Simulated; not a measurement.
# Bands by layer and vacuum level of trilayer T-HfS2, part 2 of 2

How far below the vacuum do the levels of trilayer T-HfS2 lie, and where along the normal do they sit?

DFT, PBE, plane-wave PAW, default files, scalar-relativistic (the session's first sound run).

So far: Starting point; Bands by layer.

### 2. Bands by layer (continued)

Shapes are the site's partial DOS without matrix elements, which overweights lines from ligand s bands. Intensity against emission energy less the core level's binding energy, zero at the valence-band maximum; read off at these points; values in % of the unpolarised maximum:

| emission energy less the core level's binding energy (eV) | S K-beta | S K-beta, E along x | S K-beta, E along y | S K-beta, E along z | S L2,3 | Hf L-beta5 |
| --- | --- | --- | --- | --- | --- | --- |
| -14.50 | 0.399 | 0.378 | 0.378 | 0.442 | 3.08 | 14.2 |
| -14.00 | 0.475 | 0.437 | 0.437 | 0.552 | 4.99 | 16.5 |
| -13.50 | 0.607 | 0.531 | 0.531 | 0.758 | 9.84 | 19.1 |
| -13.00 | 0.843 | 0.697 | 0.697 | 1.13 | 22.6 | 21.9 |
| -12.50 | 1.18 | 0.962 | 0.962 | 1.63 | 48.5 | 24.6 |
| -12.00 | 1.47 | 1.22 | 1.22 | 1.97 | 82.0 | 26.7 |
| -11.50 | 1.49 | 1.27 | 1.27 | 1.93 | 99.6 | 27.9 |
| -11.00 | 1.27 | 1.12 | 1.12 | 1.58 | 70.1 | 28.1 |
| -10.50 | 1.07 | 0.995 | 0.995 | 1.22 | 27.8 | 27.6 |
| -10.00 | 1.02 | 0.994 | 0.994 | 1.07 | 10.5 | 26.9 |
| -9.50 | 1.08 | 1.08 | 1.08 | 1.08 | 5.36 | 26.3 |
| -9.00 | 1.22 | 1.24 | 1.24 | 1.18 | 3.32 | 26.3 |
| -8.50 | 1.42 | 1.45 | 1.45 | 1.35 | 2.29 | 27.1 |
| -8.00 | 1.71 | 1.76 | 1.76 | 1.60 | 1.68 | 28.8 |
| -7.50 | 2.11 | 2.19 | 2.19 | 1.95 | 1.30 | 31.5 |
| -7.00 | 2.72 | 2.84 | 2.84 | 2.47 | 1.04 | 35.4 |
| -6.50 | 3.68 | 3.88 | 3.88 | 3.29 | 0.871 | 40.7 |
| -6.00 | 5.44 | 5.81 | 5.81 | 4.71 | 0.767 | 47.6 |
| -5.50 | 9.35 | 10.2 | 10.2 | 7.69 | 0.777 | 56.0 |
| -5.00 | 18.5 | 20.3 | 20.3 | 14.8 | 1.24 | 65.7 |
| -4.50 | 34.5 | 36.9 | 36.9 | 29.6 | 2.74 | 76.1 |
| -4.00 | 53.8 | 56.0 | 56.0 | 49.6 | 4.72 | 86.1 |
| -3.50 | 71.6 | 75.7 | 75.7 | 63.4 | 5.34 | 94.2 |
| -3.00 | 84.9 | 91.7 | 91.7 | 71.3 | 4.21 | 99.1 |
| -2.50 | 97.5 | 101 | 101 | 89.7 | 4.59 | 99.6 |
| -2.27 | 99.9 | 101 | 101 | 98.1 | 5.27 | 98.2 |
| -2.00 | 98.2 | 96.5 | 96.5 | 102 | 5.49 | 95.4 |
| -1.50 | 91.9 | 89.4 | 89.4 | 96.9 | 4.03 | 87.4 |
| -1.00 | 82.2 | 76.9 | 76.9 | 92.8 | 2.47 | 77.0 |
| -0.50 | 58.9 | 51.2 | 51.2 | 74.4 | 1.24 | 65.9 |
| 0.00 | 31.7 | 26.4 | 26.4 | 42.4 | 0.486 | 55.4 |
| 0.50 | 14.2 | 12.0 | 12.0 | 18.5 | 0.234 | 46.0 |
| 1.00 | 7.07 | 6.30 | 6.30 | 8.61 | 0.177 | 38.2 |

Shapes are the site's partial DOS without matrix elements, which overweights lines from ligand s bands. Emission peaks, by row:

| line | energy (eV) | height (%) |
| --- | --- | --- |
| S K-beta | -2.241 | 100 |
| S K-beta, E along x | -2.441 | 101.8 |
| S K-beta, E along y | -2.441 | 101.8 |
| S K-beta, E along z | -1.991 | 101.7 |
| S L2,3 | -11.54 | 100 |
| S L2,3 | -3.591 | 5.415 |
| S L2,3 | -2.091 | 5.539 |
| Hf L-beta5 | -2.691 | 100 |

Recipe: projected DOS times atomic cross section and asymmetry factor (unpolarised light, 45° from the beam), occupied states only, Fermi edge at 20 K, a Lorentzian width of 0.05 eV growing by 0.05 eV per eV of binding energy, and a resolution of 0.2 eV. Each atom is damped by exp[−depth/(λ cos θ)], θ = 30° from the normal, λ from the universal curve. Curves are cut 10 eV under the photon energy, above any shell that the free atom's threshold puts out of reach, or at the lower edge of the window: 10.3 eV at 21.2 eV, 14.8 eV at 150 eV, 14.8 eV at 1486.7 eV and 14.8 eV at 5414.7 eV. A star in tables and legends marks shells that hold the states left over by the projection (0.5 % of the filled ones), a stand-in for orbitals that the files don't project on. Matrix elements of the solid and inelastic losses aren't modelled, nor non-dipole terms, which matter above 3 keV.

How the area divides among the shells (%):

| shell | 21.2 eV | 150 eV | 1486.7 eV | 5414.7 eV |
| --- | --- | --- | --- | --- |
| S 3s | 0.0 | 2.4 | 2.7 | 10.9 |
| S 3p | 44.9 | 7.2 | 2.1 | 2.9 |
| Hf 5d | 54.9 | 0.2 | 2.3 | 9.1 |
| Hf 4f | 0.0 | 90.2 | 92.8 | 76.0 |

Cross sections used, in Mb an electron:

| shell | 21.2 eV | 150 eV | 1486.7 eV | 5414.7 eV |
| --- | --- | --- | --- | --- |
| S 3s | - | 0.067 | 9.8e-4 | 4.3e-5 |
| S 3p | 1.1 | 0.071 | 2.5e-4 | 3.5e-6 |
| Hf 5d | 4.4 | 0.0071 | 1.0e-3 | 4.1e-5 |
| Hf 4f | - | 0.50 | 0.0073 | 6.2e-5 |

Regions along c: top from 20.0 to 26.2 Å, middle from 12.8 to 17.1 Å.

States with weight above 0.08 nearest the zero at K of the zone, within the window kept, -4.9 to 4.9 eV (levels that the program groups as degenerate share a row):

| E (eV) | weight, total | weight, top | weight, middle |
| --- | --- | --- | --- |
| -3.40 | 2.00 | 0.79 | 0.34 |
| -2.05 | 1.00 | 0.15 | 0.46 |
| -2.01 | 2.00 | 0.35 | 0.77 |
| -1.86 | 2.00 | 0.65 | 0.07 |
| -1.80 | 1.00 | 0.27 | 0.01 |
| -1.73 | 2.00 | 0.34 | 0.77 |
| -1.59 | 1.00 | 0.13 | 0.45 |
| 2.67 | 1.00 | 0.17 | 0.53 |
| 2.76 | 1.00 | 0.40 | 0.00 |
| 2.83 | 1.00 | 0.23 | 0.44 |

States with weight above 0.08 nearest the zero at Γ of the zone, within the window kept, -4.9 to 4.9 eV (levels that the program groups as degenerate share a row):

| E (eV) | weight, total | weight, top | weight, middle |
| --- | --- | --- | --- |
| -2.66 | 2.00 | 0.56 | 0.37 |
| -1.47 | 1.00 | 0.19 | 0.31 |
| -0.78 | 1.00 | 0.30 | 0.05 |
| -0.12 | 2.00 | 0.20 | 1.19 |
| -0.07 | 1.00 | 0.15 | 0.40 |
| -0.05 | 2.00 | 0.55 | 0.00 |
| 0.00 | 2.00 | 0.34 | 0.70 |
| 2.01 | 2.00 | 0.27 | 1.31 |
| 2.04 | 2.00 | 0.81 | 0.00 |
| 2.06 | 2.00 | 0.54 | 0.67 |

States with weight above 0.08 nearest the zero at M of the zone, within the window kept, -4.9 to 4.9 eV (levels that the program groups as degenerate share a row):

| E (eV) | weight, total | weight, top | weight, middle |
| --- | --- | --- | --- |
| -2.25 | 1.00 | 0.12 | 0.38 |
| -1.71 | 1.00 | 0.22 | 0.32 |
| -1.27 | 1.00 | 0.30 | 0.05 |
| -1.23 | 1.00 | 0.14 | 0.53 |
| -1.10 | 1.00 | 0.29 | 0.01 |
| -1.00 | 1.00 | 0.16 | 0.42 |
| -0.88 | 1.00 | 0.15 | 0.40 |
| 1.21 | 1.00 | 0.18 | 0.47 |
| 1.27 | 1.00 | 0.34 | 0.01 |
| 1.29 | 1.00 | 0.17 | 0.42 |

The largest force component on a free atom is 0.100 eV/Å, so the geometry isn't quite at rest for these settings.

### 3. With spin–orbit coupling

This step: DFT, PBE, plane-wave PAW, default files, with spin-orbit coupling.

Spin–orbit coupling splits and shifts levels of heavy atoms, so the bands are solved again with spinors.

Contents of input.yaml:

```yaml
crystal:
  lattice:
    - [3.6396641799, 0.0, 0.0]
    - [-1.81983209, 3.1520416411, 0.0]
    - [0.0, 0.0, 29.9699311543]
  atoms:
    - { symbol: S, position: [0.3333333333, 0.6666666667, 0.7405817318] }
    - { symbol: Hf, position: [0.0, 0.0, 0.6924012203] }
    - { symbol: S, position: [0.6666666667, 0.3333333333, 0.6443078578] }
    - { symbol: S, position: [0.3333333333, 0.6666666667, 0.5480551385] }
    - { symbol: Hf, position: [0.0, 0.0, 0.5] }
    - { symbol: S, position: [0.6666666667, 0.3333333333, 0.4519448615] }
    - { symbol: S, position: [0.3333333333, 0.6666666667, 0.3556921422] }
    - { symbol: Hf, position: [0.0, 0.0, 0.3075987797] }
    - { symbol: S, position: [0.6666666667, 0.3333333333, 0.2594182682] }
kpoints:
  mp_grid: { grid: [12, 12, 1] }
  band_path:
    path:
      - [0.3333333333333, 0.3333333333333, 0.0]
      - [0.0, 0.0, 0.0]
      - [0.5, 0.0, 0.0]
      - [0.3333333333333, 0.3333333333333, 0.0]
    npoints: 20
scf:
  occupations: { method: fermi_dirac, width: 0.02 }
  n_extra_bands: 24
hamiltonian:
  xc: pbe
  pseudopotentials: { kind: paw_fr }
output:
  forces: true
  write_potential: true
  volumetric_format: []
  fatbands: true
magnetization:
  noncollinear: true
  spin_orbit: true
```

Started as:

```bash
> dft run input.yaml --threads 8 --pin off --max-ram 20480MiB --backend cpu --events-out ev --progress --plain --runs-dir out
```

Numbers of over 12 decimals in the logs are rounded to 6 here.

What it wrote:

```text
[...]
non-collinear run that drives no moment, with spin-orbit: no starting moment large enough to seed its density (crystal.atoms[].spin), no starting occupations that ask for one, no magnetisation constraint and no magnetic field, so the semilocal B_xc is pinned to zero
Crystal: 9 atoms, lattice volume = 343.826 Å³
Basis set: ecut = 420 eV, 6641 PW (Γ), exchange–correlation on 50×50×432 points (8 copies of the dense FFT grid, shifted against one another)
Bands: 138, of which v1, the nominal top of the filled ones, is band 114 counted from 1 (113 counted from 0)
Symmetry: 12 space group operations + 12 with time reversal
[...]
k-points: 19 of 144
Projection manifold: j_resolved (fully-relativistic pseudo-atomic orbitals)
[...]
SCF iter   1: F=—  HF=-52649.057952 eV  |F-HF|=—  |Δ(HF+E_count)|=         —  Δρ=4.07e-2  dr2=9.09e0  dr2_m=0.00e0 (ungated)  ethr=3.10e-3  |M|=0.00e0 ∫|m|=0.00e0 μB  |m|>n=0.0e0 m-floor=0.0e0 τ_xc=0.0e0  β_m=0.30  ⟨swp⟩=7.2  Hψ=6637  notcnv=0  defer=40
[...]
spin=Noncollinear: Resta preconditioning applied to the charge; magnetization (m_x, m_y, m_z) channels mix plain (no charge-response kernel on spin).
SCF iter   2: F=—  HF=-52647.164040 eV  |F-HF|=—  |Δ(HF+E_count)|=    1.89e0  Δρ=2.51e-2  dr2=2.97e0  dr2_m=0.00e0 (ungated)  ethr=3.10e-3  |M|=0.00e0 ∫|m|=0.00e0 μB  |m|>n=0.0e0 m-floor=0.0e0 τ_xc=0.0e0  β_m=0.49  ⟨swp⟩=2.6  Hψ=1951  notcnv=0  defer=318
[...]
SCF iter  11: F=-52646.427141 eV  HF=-52646.427141 eV  |F-HF|=1.91e-8  |Δ(HF+E_count)|=   4.98e-8  Δρ=2.26e-6  dr2=2.92e-8  dr2_m=0.00e0 (ungated)  ethr=8.77e-11  |M|=0.00e0 ∫|m|=0.00e0 μB  |m|>n=0.0e0 m-floor=0.0e0 τ_xc=0.0e0  ⟨swp⟩=19.9  Hψ=12241  notcnv=0
SCF 1 converged in 11 iterations: F = -52646.427141 eV  dr2 = 2.92e-8
[...]
NSCF: frozen V_eff on 61 k-points
SCF converged after 11 iterations
Magnetization: |M| = 0.0000 μB,  M = (+0.0000, +0.0000, +0.0000) μB
Absolute magnetization: 0.0000 μB (∫|m|)
  site 0: m = (+0.0000, +0.0000, +0.0000) μB, |m| = 0.0000 μB  (R = 1.05 Å)
  site 1: m = (+0.0000, +0.0000, +0.0000) μB, |m| = 0.0000 μB  (R = 1.05 Å)
  site 2: m = (+0.0000, +0.0000, +0.0000) μB, |m| = 0.0000 μB  (R = 1.05 Å)
  site 3: m = (+0.0000, +0.0000, +0.0000) μB, |m| = 0.0000 μB  (R = 1.05 Å)
  site 4: m = (+0.0000, +0.0000, +0.0000) μB, |m| = 0.0000 μB  (R = 1.05 Å)
  site 5: m = (+0.0000, +0.0000, +0.0000) μB, |m| = 0.0000 μB  (R = 1.05 Å)
  site 6: m = (+0.0000, +0.0000, +0.0000) μB, |m| = 0.0000 μB  (R = 1.05 Å)
  site 7: m = (+0.0000, +0.0000, +0.0000) μB, |m| = 0.0000 μB  (R = 1.05 Å)
  site 8: m = (+0.0000, +0.0000, +0.0000) μB, |m| = 0.0000 μB  (R = 1.05 Å)
Free energy (F): -52646.427141 eV
[...]
Internal energy: -52646.427141 eV  (E = F + TS)
E sigma→0 (E₀):  -52646.427141 eV
Fermi energy:    3.217370 eV
[...]
--- Forces (eV/Å), atoms counted from 1 ---
  atom   1  S     -0.00000000     0.00000000     0.08736833
  atom   2  Hf     0.00000000    -0.00000000     0.07167814
  atom   3  S      0.00000000    -0.00000000     0.03131815
  atom   4  S     -0.00000000     0.00000000    -0.01139584
  atom   5  Hf     0.00000000     0.00000000     0.00000000
  atom   6  S      0.00000000    -0.00000000     0.01139584
  atom   7  S     -0.00000000     0.00000000    -0.03131815
  atom   8  Hf    -0.00000000     0.00000000    -0.07167814
  atom   9  S      0.00000000    -0.00000000    -0.08736833
  max |Σ_I F_I| component: 6.94e-17 eV/Å
--- Band table (eV; the first three rows and the last of 19) ---
  k-point 0: bands = [... 110 lower, 2.6082, 2.6082, 2.6564, 2.6564, 4.5862, 4.5862, 4.6075, 4.6075, ... 20 higher]
  k-point 1: bands = [... 110 lower, 2.4017, 2.4017, 2.5868, 2.5868, 4.6207, 4.6207, 4.6516, 4.6516, ... 20 higher]
  k-point 2: bands = [... 110 lower, 2.1872, 2.1872, 2.5356, 2.5356, 4.4812, 4.4812, 4.5113, 4.5113, ... 20 higher]
  k-point 18: bands = [... 110 lower, 0.8694, 0.8694, 1.0151, 1.0151, 5.2511, 5.2511, 5.3410, 5.3410, ... 20 higher]
```

Wall time 3.8 min (8 threads of Arm Neoverse V2, shared host); peak memory 6 GiB.

This step gave:

- free energy: -52646.4271 eV
- Fermi energy: 3.217 eV
- gap on the k-mesh: 1.142 eV
- gap on the path: 1.142 eV
- least direct gap on the path: 1.914 eV
- valence top on path: 0 eV
- ionisation potential, upper face: 6.301 eV
- upper vacuum level less the lowest empty level (Kohn–Sham affinity): 5.159 eV
- ionisation potential, lower face: 6.301 eV

The electronic bands at the labelled points (eV, zero at the valence-band maximum; v1 is the highest filled band, c1 the lowest empty one):

| point | v4 | v3 | v2 | v1 | c1 | c2 | c3 | c4 |
| --- | --- | --- | --- | --- | --- | --- | --- | --- |
| K | -1.79 | -1.79 | -1.64 | -1.64 | 2.60 | 2.60 | 2.69 | 2.69 |
| halfway | -0.64 | -0.64 | -0.57 | -0.57 | 2.22 | 2.22 | 2.30 | 2.30 |
| Γ | -0.05 | -0.05 | 0.00 | 0.00 | 1.93 | 1.93 | 1.95 | 1.95 |
| halfway | -0.59 | -0.59 | -0.34 | -0.34 | 1.57 | 1.57 | 1.59 | 1.59 |
| M | -1.11 | -1.11 | -0.88 | -0.88 | 1.14 | 1.14 | 1.20 | 1.20 |
| halfway | -1.41 | -1.41 | -1.22 | -1.22 | 1.92 | 1.92 | 2.02 | 2.02 |
| K | -1.79 | -1.79 | -1.64 | -1.64 | 2.60 | 2.60 | 2.69 | 2.69 |

Side by side:

| quantity | this run | base run | difference |
| --- | --- | --- | --- |
| ionisation potential, upper face (eV) | 6.3005 | 6.3704 | -0.0699 |
| upper vacuum level less the lowest empty level (Kohn–Sham affinity) (eV) | 5.1586 | 5.1636 | -0.00500 |
| gap on the k-mesh (eV) | 1.1419 | 1.2068 | -0.0649 |

One result that differs is the gap on the k-mesh, 1.14 eV against 1.21 eV.

### 4. Results

* ionisation potential: 6.37 eV
* electron affinity (Kohn–Sham): 5.16 eV
* Hf 5d centre of the filled part above −10 eV, from the plotted curve, middle: -2.72 eV

What this shows: The valence top of trilayer T-HfS2 lies 6.37 eV below the vacuum and the lowest empty level 5.16 eV without spin–orbit coupling (6.30 and 5.16 eV with it). The gap on the path is indirect, from Γ to M; with spin–orbit coupling it is indirect, from Γ to M, 1.14 eV. At 21.2 eV the valence spectrum has its highest listed peaks within 9.85 eV at 1.2 eV (S 3p), 2.4 eV (Hf 5d) and 3.4 eV (Hf 5d). At 1486.7 eV the valence spectrum has its highest listed peak within 13 eV at 11.9 eV (Hf 4f). The shell named is the one with most of the intensity, cross sections included, not always the one with most states there. In the main run, from 1486.7 eV towards hard X-rays the S 3s share grows by 8 points, as its cross section falls more slowly with photon energy than those of the shells it gains on. With spin-orbit coupling on, the ionisation potential moves from 6.37 to 6.30 eV. The structure comes from a computed Materials Project entry, not from a measurement. The in-plane lattice is the parent's, not this functional's own, and band edges are sensitive to such strain. Semilocal functionals put filled localised shells such as Hf 4f too near the top of the filled states. The affinity uses the Kohn–Sham gap, which is too small, so the true affinity is lower and the true ionisation potential usually higher.

[Logs are printed without paths, hosts, clocks, repeated set-up lines and the standing remarks that a program may print on its own settings, such as how far it seeks lower states.]

[Hosts, paths, dates, database ids (printed as entryN), source tags and the programs' standing remarks are cut or masked in the printed files.]

[Maps of the electrostatic potential energy from the program leave out the sawtooth potential of an applied field or a dipole correction, so their vacuum need not be flat; work functions include it.]
